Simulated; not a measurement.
**SiO2 (P3_121): Ti_Si, q = 0**

How does the lattice of SiO2 (P3_121) respond to Ti_Si at charge 0, and which states lie at the filling edge? The model is a cell of 72 host atoms with 1 Si taken out and 1 Ti put in.

Calculated with an electronic-structure code; plane-wave PAW DFT, r2SCAN; relaxation and single points of a defect supercell.

### Step 1. The starting structure

The cell holds 72 atoms: 23 Si, 48 O and 1 Ti. Its edges and angles: a = 9.842 Å, b = 9.842 Å, c = 10.833 Å, α = 90.0°, β = 90.0°, γ = 120.0°. It derives from SiO2 (space group P3_121). Nearest the centre at fractional (0.266, 0.266, 0.500): Ti10 at 0.00 Å, O9 at 1.61 Å, O14 at 1.61 Å, O16 at 1.62 Å, O4 at 1.62 Å, Si30 at 3.06 Å, Si38 at 3.06 Å, Si12 at 3.06 Å.

The host's dielectric constants go in as inputs: (2.49, 2.49, 2.52) for the electrons alone, (4.64, 4.64, 4.86) with the ions, computed on the host (DFPT, PBEsol, on the r2SCAN cell), and a cell off the functional's own equilibrium shifts the ionic part.

The cell's shortest repeat is 9.8 Å.

### Step 2. Relaxing the atoms, r2SCAN

Each atom starts 0.05 Å or so off its site in a random direction: a symmetric start keeps its symmetry, and would miss off-centre moves and Jahn–Teller distortions. Forces are taken at one point at (¼, ¼, ¼).

q0.relax/input.yaml reads:

```yaml
crystal:
  lattice:
    - [9.84220413, 0.0, 0.0]
    - [-4.92110207, 8.52359881, 0.0]
    - [0.0, 0.0, 10.83306953]
  atoms:
    - { symbol: Si, position: [0.26551436, 0.26551436, 0.0] }
    - { symbol: Si, position: [0.0, 0.23448564, 0.33333333] }
    - { symbol: Si, position: [0.23448564, 0.0, 0.16666667] }
    - { symbol: O, position: [0.13451903, 0.2066065, 0.39229212] }
    - { symbol: O, position: [0.2933935, 0.42791253, 0.05895878] }
    - { symbol: O, position: [0.07208747, 0.36548097, 0.22562545] }
    - { symbol: O, position: [0.2066065, 0.13451903, 0.10770788] }
    - { symbol: O, position: [0.36548097, 0.07208747, 0.27437455] }
    - { symbol: O, position: [0.42791253, 0.2933935, 0.44104122] }
    - { symbol: Ti, position: [0.26551436, 0.26551436, 0.5] }
    - { symbol: Si, position: [0.0, 0.23448564, 0.83333333] }
    - { symbol: Si, position: [0.23448564, 0.0, 0.66666667] }
    - { symbol: O, position: [0.13451903, 0.2066065, 0.89229212] }
    - { symbol: O, position: [0.2933935, 0.42791253, 0.55895878] }
    - { symbol: O, position: [0.07208747, 0.36548097, 0.72562545] }
    - { symbol: O, position: [0.2066065, 0.13451903, 0.60770788] }
    - { symbol: O, position: [0.36548097, 0.07208747, 0.77437455] }
    - { symbol: O, position: [0.42791253, 0.2933935, 0.94104122] }
    - { symbol: Si, position: [0.26551436, 0.76551436, 0.0] }
    - { symbol: Si, position: [0.0, 0.73448564, 0.33333333] }
    - { symbol: Si, position: [0.23448564, 0.5, 0.16666667] }
    - { symbol: O, position: [0.13451903, 0.7066065, 0.39229212] }
    - { symbol: O, position: [0.2933935, 0.92791253, 0.05895878] }
    - { symbol: O, position: [0.07208747, 0.86548097, 0.22562545] }
    - { symbol: O, position: [0.2066065, 0.63451903, 0.10770788] }
    - { symbol: O, position: [0.36548097, 0.57208747, 0.27437455] }
    - { symbol: O, position: [0.42791253, 0.7933935, 0.44104122] }
    - { symbol: Si, position: [0.26551436, 0.76551436, 0.5] }
    - { symbol: Si, position: [0.0, 0.73448564, 0.83333333] }
    - { symbol: Si, position: [0.23448564, 0.5, 0.66666667] }
    - { symbol: O, position: [0.13451903, 0.7066065, 0.89229212] }
    - { symbol: O, position: [0.2933935, 0.92791253, 0.55895878] }
    - { symbol: O, position: [0.07208747, 0.86548097, 0.72562545] }
    - { symbol: O, position: [0.2066065, 0.63451903, 0.60770788] }
    - { symbol: O, position: [0.36548097, 0.57208747, 0.77437455] }
    - { symbol: O, position: [0.42791253, 0.7933935, 0.94104122] }
    - { symbol: Si, position: [0.76551436, 0.26551436, 0.0] }
    - { symbol: Si, position: [0.5, 0.23448564, 0.33333333] }
    - { symbol: Si, position: [0.73448564, 0.0, 0.16666667] }
    - { symbol: O, position: [0.63451903, 0.2066065, 0.39229212] }
    - { symbol: O, position: [0.7933935, 0.42791253, 0.05895878] }
    - { symbol: O, position: [0.57208747, 0.36548097, 0.22562545] }
    - { symbol: O, position: [0.7066065, 0.13451903, 0.10770788] }
    - { symbol: O, position: [0.86548097, 0.07208747, 0.27437455] }
    - { symbol: O, position: [0.92791253, 0.2933935, 0.44104122] }
    - { symbol: Si, position: [0.76551436, 0.26551436, 0.5] }
    - { symbol: Si, position: [0.5, 0.23448564, 0.83333333] }
    - { symbol: Si, position: [0.73448564, 0.0, 0.66666667] }
    - { symbol: O, position: [0.63451903, 0.2066065, 0.89229212] }
    - { symbol: O, position: [0.7933935, 0.42791253, 0.55895878] }
    - { symbol: O, position: [0.57208747, 0.36548097, 0.72562545] }
    - { symbol: O, position: [0.7066065, 0.13451903, 0.60770788] }
    - { symbol: O, position: [0.86548097, 0.07208747, 0.77437455] }
    - { symbol: O, position: [0.92791253, 0.2933935, 0.94104122] }
    - { symbol: Si, position: [0.76551436, 0.76551436, 0.0] }
    - { symbol: Si, position: [0.5, 0.73448564, 0.33333333] }
    - { symbol: Si, position: [0.73448564, 0.5, 0.16666667] }
    - { symbol: O, position: [0.63451903, 0.7066065, 0.39229212] }
    - { symbol: O, position: [0.7933935, 0.92791253, 0.05895878] }
    - { symbol: O, position: [0.57208747, 0.86548097, 0.22562545] }
    - { symbol: O, position: [0.7066065, 0.63451903, 0.10770788] }
    - { symbol: O, position: [0.86548097, 0.57208747, 0.27437455] }
    - { symbol: O, position: [0.92791253, 0.7933935, 0.44104122] }
    - { symbol: Si, position: [0.76551436, 0.76551436, 0.5] }
    - { symbol: Si, position: [0.5, 0.73448564, 0.83333333] }
    - { symbol: Si, position: [0.73448564, 0.5, 0.66666667] }
    - { symbol: O, position: [0.63451903, 0.7066065, 0.89229212] }
    - { symbol: O, position: [0.7933935, 0.92791253, 0.55895878] }
    - { symbol: O, position: [0.57208747, 0.86548097, 0.72562545] }
    - { symbol: O, position: [0.7066065, 0.63451903, 0.60770788] }
    - { symbol: O, position: [0.86548097, 0.57208747, 0.77437455] }
    - { symbol: O, position: [0.92791253, 0.7933935, 0.94104122] }
  host:
    repeats: [2, 2, 2]
    atoms:
      - { symbol: Si, position: [0.53102872, 0.53102872, 0.0] }
      - { symbol: Si, position: [0.0, 0.46897128, 0.66666667] }
      # ... 7 more atoms of the perfect host
basis:
  ecutwfc: 500
  xc_grid: 2
hamiltonian:
  xc: r2scan
  pseudopotentials: { kind: paw, paw: { folder: soft_1 } }
kpoints:
  mp_grid: { grid: [1, 1, 1], shift: [0.25, 0.25, 0.25] }
scf:
  occupations: { method: fixed }
  max_iter: 60
output:
  forces: true
  charged_corrections:
    epsilon: [2.49, 2.49, 2.52]
    static_epsilon: [4.64, 4.64, 4.86]
    defect_position: [0.265514, 0.265514, 0.5]
relax:
  f_tol: 0.02
  max_steps: 80
  random_displacement: { amplitude: 0.05, seed: 8162 }
checkpoint:
  write: "../q0.relax.run"
  compress: false
  write_wavefunctions: true
  write_every: 100000
```

The run is started by

```bash
$ dft run input.yaml --threads 8 --pin off --max-ram 22609MiB --backend cpu --events-out ev --progress --plain --runs-dir out
```

Numbers of over 12 decimals in the logs are rounded to 6 here.

What it wrote:

```text
[... repeated set-up lines and file paths are left out, and long positions are rounded to six places ...]
Engine: dft, aarch64-unknown-linux-gnu
Pseudopotentials: kind: paw
Pseudopotential: Si, paw, valence charge 4, recommended cutoff 500 eV (meta_gga), soft_1/Si.paw
Pseudopotential: O, paw, valence charge 6, recommended cutoff 500 eV (meta_gga), soft_1/O.paw
Pseudopotential: Ti, paw, valence charge 12, recommended cutoff 500 eV (meta_gga), soft_1/Ti.paw
Functional definition: r2SCAN
  parameter k0 = 0.174
  parameter k1 = 0.065
  parameter a1 = 4.9479
  exchange = r2scan_x(k0 = k0, k1 = k1, a1 = a1)
  correlation = r2scan_c
Crystal: 72 atoms, lattice volume = 908.797 Å³
Basis set: ecut = 500 eV, 23025 PW (Γ), exchange–correlation on 144×144×160 points (8 copies of the dense FFT grid, shifted against one another)
Bands: 268, of which v1, the nominal top of the filled ones, is band 196 counted from 1 (195 counted from 0)
Symmetry: 1 space group operations
k-points: 1
Non-local potential: Si, projectors of the file, l = 0: 2, l = 1: 2, l = 2: 1
Non-local potential: O, projectors of the file, l = 0: 2, l = 1: 2, l = 2: 1
Non-local potential: Ti, projectors of the file, l = 0: 3, l = 1: 2, l = 2: 3, l = 3: 1
PAW form: soft (Blöchl's): semilocal exchange-correlation on the pseudo side does not see the compensation charge
PAW frozen core: Si, regenerated for the run's functional (the file was generated under x = pbe(κ = 0.804, μ = 0.219515), c = pbe(β = 0.066725))
PAW frozen core: O, regenerated for the run's functional (the file was generated under x = pbe(κ = 0.804, μ = 0.219515), c = pbe(β = 0.066725))
PAW frozen core: Ti, regenerated for the run's functional (the file was generated under x = pbe(κ = 0.804, μ = 0.219515), c = pbe(β = 0.066725))
PAW one-centre angular grid: Si, 302 points (default); XC on 160 Gauss nodes
PAW one-centre angular grid: O, 302 points (default); XC on 160 Gauss nodes
PAW one-centre angular grid: Ti, 590 points (default); XC on 160 Gauss nodes
Initial density: superposition of atomic densities (chi_scale 0.1, normalization cell, long waves kept (reshape's long-wave potential 0.36 eV rms))
Initial wavefunctions: pseudopotential atomic-orbital guess
Functional: x = r2scan, c = r2scan; τ floored in thin density (d = 2e-4 eV/Å³)
SCF iter   1: F=—  HF=-44615.260457 eV  |F-HF|=—  |Δ(HF+E_count)|=         —  Δρ=1.31e-1  dr2=1.52e2  dr2_τ=1.65e1  ethr=3.10e-3  ⟨swp⟩=5.0  Hψ=868  notcnv=0  defer=70
preconditioner: auto → Resta (q_TF=auto, 2.372 Å⁻¹)  ε∞=2.7  [insulator: Δε(μ)=2.376 eV  Ē_g=18.712 eV  n_scr=212 (ndim 8)  ℏωp=24.1 eV  f_vac=0.004  ε∞_Penn≈2.7]
SCF iter   2: F=—  HF=-44578.760328 eV  |F-HF|=—  |Δ(HF+E_count)|=    3.65e1  Δρ=4.45e-2  dr2=1.08e1  dr2_τ=2.74e0  ethr=3.10e-3  ⟨swp⟩=4.0  Hψ=634  notcnv=0  defer=70
SCF iter   3: F=—  HF=-44581.412787 eV  |F-HF|=—  |Δ(HF+E_count)|=    2.65e0  Δρ=2.22e-2  dr2=2.61e0  dr2_τ=2.18e-1  ethr=2.74e-3  ⟨swp⟩=2.0  Hψ=384  notcnv=0  defer=70
SCF iter   4: F=—  HF=-44581.898659 eV  |F-HF|=—  |Δ(HF+E_count)|=   4.86e-1  Δρ=9.17e-3  dr2=6.70e-1  dr2_τ=8.87e-2  ethr=6.66e-4  ⟨swp⟩=3.0  Hψ=434  notcnv=0  defer=70
SCF iter   5: F=—  HF=-44581.780459 eV  |F-HF|=—  |Δ(HF+E_count)|=   1.18e-1  Δρ=1.60e-3  dr2=1.59e-2  dr2_τ=2.54e-3  ethr=1.71e-4  ⟨swp⟩=3.0  Hψ=404  notcnv=0  defer=69
SCF iter   6: F=—  HF=-44581.789636 eV  |F-HF|=—  |Δ(HF+E_count)|=   9.18e-3  Δρ=5.44e-4  dr2=2.34e-3  dr2_τ=2.42e-4  ethr=4.06e-6  ⟨swp⟩=3.0  Hψ=476  notcnv=0  defer=70
SCF iter   7: F=—  HF=-44581.792104 eV  |F-HF|=—  |Δ(HF+E_count)|=   2.47e-3  Δρ=1.49e-4  dr2=1.85e-4  dr2_τ=1.91e-5  ethr=5.98e-7  ⟨swp⟩=2.0  Hψ=400  notcnv=0  defer=70
SCF iter   8: F=—  HF=-44581.792167 eV  |F-HF|=—  |Δ(HF+E_count)|=   6.38e-5  Δρ=5.91e-5  dr2=2.21e-5  dr2_τ=3.17e-6  ethr=4.73e-8  ⟨swp⟩=2.0  Hψ=399  notcnv=0  defer=70
SCF iter   9: F=-44581.792172 eV  HF=-44581.792172 eV  |F-HF|=3.38e-7  |Δ(HF+E_count)|=   4.35e-6  Δρ=1.54e-5  dr2=1.85e-6  dr2_τ=1.93e-7  ethr=2.55e-9  ⟨swp⟩=5.0  Hψ=812  notcnv=0
SCF 1 converged in 9 iterations: F = -44581.792172 eV  dr2 = 1.85e-6
  greatest PAW one-centre occupation: 1.002 electrons in one spin orbital (limit 2), on the Ti atom at site 9 (counted from 0), in its partial waves of l = 1
relax step   1: F+E_penalty+E_count = -44581.79217213 eV  Δ(F+E_penalty+E_count) = +0.000e0 eV  max|allowed force component| = 1.131e1 eV/Å  Δτ_max = 0.0000 Å  (9 SCF iters, dr2 threshold 1.00e-5 eV, accepted)
[... the SCF cycles and remarks between the steps are left out from here to the last step ...]
relax step   2: F+E_penalty+E_count = -44586.19361620 eV  Δ(F+E_penalty+E_count) = -4.401e0 eV  max|allowed force component| = 3.612e0 eV/Å  Δτ_max = 0.1190 Å  (7 SCF iters, dr2 threshold 1.00e-4 eV, accepted)
relax step   3: F+E_penalty+E_count = -44587.91202375 eV  Δ(F+E_penalty+E_count) = -1.718e0 eV  max|allowed force component| = 3.447e-1 eV/Å  Δτ_max = 0.2000 Å  (7 SCF iters, dr2 threshold 1.00e-4 eV, accepted)
relax step   4: F+E_penalty+E_count = -44587.95370397 eV  Δ(F+E_penalty+E_count) = -4.168e-2 eV  max|allowed force component| = 8.277e-2 eV/Å  Δτ_max = 0.0653 Å  (7 SCF iters, dr2 threshold 7.42e-6 eV, accepted)
relax step   5: F+E_penalty+E_count = -44587.95607532 eV  Δ(F+E_penalty+E_count) = -2.371e-3 eV  max|allowed force component| = 2.006e-2 eV/Å  Δτ_max = 0.0173 Å  (8 SCF iters, dr2 threshold 4.28e-7 eV, accepted)
SCF iter   1: F=—  HF=-44587.955105 eV  |F-HF|=—  |Δ(HF+E_count)|=         —  Δρ=3.00e-4  dr2=5.39e-4  dr2_τ=7.25e-3  ethr=1.41e-6  ⟨swp⟩=5.0  Hψ=529  notcnv=0  defer=70
SCF iter   2: F=—  HF=-44587.955505 eV  |F-HF|=—  |Δ(HF+E_count)|=   4.00e-4  Δρ=1.82e-4  dr2=2.11e-4  dr2_τ=1.03e-5  ethr=1.37e-7  ⟨swp⟩=2.0  Hψ=472  notcnv=0  defer=70
SCF iter   3: F=—  HF=-44587.955468 eV  |F-HF|=—  |Δ(HF+E_count)|=   3.76e-5  Δρ=8.59e-5  dr2=4.73e-5  dr2_τ=7.68e-6  ethr=5.39e-8  ⟨swp⟩=2.0  Hψ=378  notcnv=0  defer=67
SCF iter   4: F=—  HF=-44587.956233 eV  |F-HF|=—  |Δ(HF+E_count)|=   7.65e-4  Δρ=3.07e-5  dr2=4.49e-6  dr2_τ=5.75e-7  ethr=1.21e-8  ⟨swp⟩=2.0  Hψ=349  notcnv=0  defer=67
SCF iter   5: F=—  HF=-44587.956234 eV  |F-HF|=—  |Δ(HF+E_count)|=   8.22e-7  Δρ=1.13e-5  dr2=1.09e-6  dr2_τ=9.44e-8  ethr=1.15e-9  ⟨swp⟩=2.0  Hψ=362  notcnv=0  defer=67
SCF iter   6: F=—  HF=-44587.956234 eV  |F-HF|=—  |Δ(HF+E_count)|=   1.58e-7  Δρ=8.47e-6  dr2=6.07e-7  dr2_τ=6.20e-8  ethr=2.79e-10  ⟨swp⟩=2.0  Hψ=397  notcnv=0  defer=67
SCF iter   7: F=-44587.956234 eV  HF=-44587.956234 eV  |F-HF|=1.49e-8  |Δ(HF+E_count)|=   1.28e-7  Δρ=2.17e-6  dr2=3.38e-8  dr2_τ=3.10e-9  ethr=2.55e-11  ⟨swp⟩=3.0  Hψ=923  notcnv=0
SCF 6 converged in 7 iterations: F = -44587.956234 eV  dr2 = 3.38e-8
relax step   6: F+E_penalty+E_count = -44587.95623384 eV  Δ(F+E_penalty+E_count) = -1.585e-4 eV  max|allowed force component| = 8.029e-3 eV/Å  Δτ_max = 0.0037 Å  (7 SCF iters, accepted)
NSCF: frozen V_eff on 1 k-points
the band table was solved once a step of the walk had ended and its energy, with any forces and stress, was formed, with the checks that follow a solve (1460 applications of the Hamiltonian). They found nothing against the state; [...]
iter 1 solved again at ethr=8.65e-12 eV; its pass at ethr=3.10e-3 eV (dr2=3.39e-8 eV) is discarded
SCF iter   1: F=—  HF=-44587.956234 eV  |F-HF|=—  |Δ(HF+E_count)|=         —  Δρ=2.17e-6  dr2=3.38e-8  dr2_τ=3.11e-9  ethr=8.65e-12  ⟨swp⟩=1.0  Hψ=747  notcnv=0
SCF iter   2: F=-44587.956234 eV  HF=-44587.956234 eV  |F-HF|=2.80e-9  |Δ(HF+E_count)|=   4.64e-9  Δρ=1.02e-6  dr2=8.37e-9  dr2_τ=3.74e-10  ethr=8.63e-12  ⟨swp⟩=4.0  Hψ=664  notcnv=0
SCF 7 converged in 2 iterations: F = -44587.956234 eV  dr2 = 8.37e-9
NSCF: frozen V_eff on 1 k-points
the band table was solved once a step of the walk had ended and its energy, with any forces and stress, was formed, with the checks that follow a solve (947 applications of the Hamiltonian). They found nothing against the state; [...]
SCF converged after 2 iterations
Free energy (F): -44587.956234 eV
Harris-Foulkes:  -44587.956234 eV  (|F-HF|=2.80e-9)
Internal energy: -44587.956234 eV  (E = F + TS)
E sigma→0 (E₀):  -44587.956234 eV
Fermi energy:    2.077748 eV
--- Per-component energies (eV) ---
  E_band       = -2168.356346
  E_kinetic    = 9631.995478
  E_local      = -24801.606437  (includes V_loc(G=0)·N_el)
  E_nonlocal   = 3027.619356
  E_hartree    = 9176.323622
  E_xc         = -4781.327841
  E_vxc        = -6333.222194  (∫ρ·V_xc dr)
  E_paw        = -20933.283205  (= ΣΔE_a)
  E_vpaw       = -2443.120440  (= ΣTr[D̂ρ^β])
  E_aug_tail   = 0.013496  (compensation charges beyond the density's cutoff)
  E_vtau       = 397.316821  (kinetic-family band-sum trace: ∫τ·v_τ [+ j·A + Jᵃ·Aᵃ] dr)
  E_ewald      = -15904.146112
  E_core_change = -3.544592  (= ΣΔE_core)
  E_smearing   = -0.000000  (= −TS)
  E_closure    = 0.000000  (closes the sum)
  Σ components = -44587.956234   (vs F -44587.956234, Δ=0.00e0)
--- Forces (eV/Å), atoms counted from 1 ---
  atom   1  Si    -0.00110684    -0.00029705     0.00032915
  atom   2  Si    -0.00071217     0.00099052    -0.00060856
  [... 1 atom left out ...]
  atom   4  O      0.00229465     0.00101490     0.00299297
  [... 4 atoms left out ...]
  atom   9  O      0.00360890    -0.00058792    -0.00189604
  atom  10  Ti    -0.00349300    -0.00804503    -0.00116769
  [... 1 atom left out ...]
  atom  12  Si     0.00164611     0.00048535     0.00121138
  [... 1 atom left out ...]
  atom  14  O     -0.00193030     0.00553636     0.00324453
  [... 1 atom left out ...]
  atom  16  O     -0.00008839     0.00183853    -0.00180180
  [... 13 atoms left out ...]
  atom  30  Si     0.00193373    -0.00131112    -0.00097070
  [... 1 atom left out ...]
  atom  32  O     -0.00101691     0.00015162    -0.00043223
  [... 5 atoms left out ...]
  atom  38  Si    -0.00176059     0.00081162    -0.00030093
  [... 34 atoms left out ...]
  max |Σ_I F_I| component: 1.64e-3 eV/Å
--- Band table (eV) ---
  k-point 0: bands = ["-55.3194", "-30.6846", "-30.6548", "-30.6411", [... 260 left out ...] "14.8424", "14.8820", "14.9316", "14.9867"]
--- Relaxed structure (6 steps of the walk, 6 accepted, 0 SCFs on fresh bases) ---
  F+E_penalty+E_count = -44587.95623384 eV   max|allowed force component| = 8.029e-3 eV/Å
  atoms:
    - { symbol: Si, position: [0.268380, 0.268854, -8.973241589909817e-5] }
    - { symbol: Si, position: [-0.004108, 0.231612, 0.326772] }
    [... 1 atom left out ...]
    - { symbol: O, position: [0.133365, 0.201897, 0.376347] }
    [... 4 atoms left out ...]
    - { symbol: O, position: [0.455599, 0.300123, 0.440204] }
    - { symbol: Ti, position: [0.274627, 0.275187, 0.499910] }
    [... 1 atom left out ...]
    - { symbol: Si, position: [0.231189, -0.003476, 0.673101] }
    [... 1 atom left out ...]
    - { symbol: O, position: [0.299354, 0.456080, 0.559581] }
    [... 1 atom left out ...]
    - { symbol: O, position: [0.201473, 0.133986, 0.623508] }
    [... 13 atoms left out ...]
    - { symbol: Si, position: [0.229797, 0.512015, 0.671356] }
    [... 1 atom left out ...]
    - { symbol: O, position: [0.292521, 0.935775, 0.558216] }
    [... 5 atoms left out ...]
    - { symbol: Si, position: [0.511443, 0.230362, 0.328515] }
    [... 34 atoms left out ...]
```

Wall time 77 s (8 threads of Arm Neoverse V2, shared host); peak memory 2.2 GiB.

The steps of the relaxation:

| step | energy less that of the first step (eV) | largest force component (eV/Å) |
| --- | --- | --- |
| 1 | 0.0000 | 11.3079 |
| 2 | -4.4014 | 3.6125 |
| 3 | -6.1199 | 0.3447 |
| 4 | -6.1615 | 0.0828 |
| 5 | -6.1639 | 0.0201 |
| 6 | -6.1641 | 0.0080 |

The atoms that moved most (Å, from the sites as typed, ahead of the random displacement, the mean shift of all atoms taken out):

| atom | dx | dy | dz | length |
| --- | --- | --- | --- | --- |
| O14 | -0.071 | 0.246 | 0.007 | 0.257 |
| O9 | 0.248 | 0.064 | -0.008 | 0.256 |
| O34 | -0.127 | 0.105 | 0.088 | 0.187 |
| O40 | 0.154 | -0.058 | -0.087 | 0.186 |
| O4 | 0.020 | -0.034 | -0.172 | 0.176 |
| O16 | -0.039 | 0.002 | 0.172 | 0.176 |
| Si30 | -0.097 | 0.109 | 0.052 | 0.154 |
| Si38 | 0.142 | -0.029 | -0.051 | 0.153 |

The largest force component ends at 0.0080 eV/Å, within the tolerance of 0.02 eV/Å. The energy fell by 6.16 eV, counted from the randomly displaced start.

Neighbours of Ti10 at the end:

| atom | distance (Å) |
| --- | --- |
| O14 | 1.793 |
| O9 | 1.793 |
| O16 | 1.801 |
| O4 | 1.801 |
| Si2 | 3.170 |
| Si12 | 3.171 |
| Si38 | 3.179 |
| Si30 | 3.179 |

(Part 1 of 2 ends here.)

[Logs are printed without paths, hosts, clocks, repeated set-up lines and the standing remarks that a program may print on its own settings, such as how far it seeks lower states.]

[Hosts, paths, dates, database ids (printed as entryN), source tags and the programs' standing remarks are cut or masked in the printed files.]

[A defect's name tells the site on which it was built; relaxed atoms can leave that site.]

[For some hosts the program warned that the k-mesh of the response run may be too coarse for force constants and the static dielectric constant; such warnings are not shown here.]
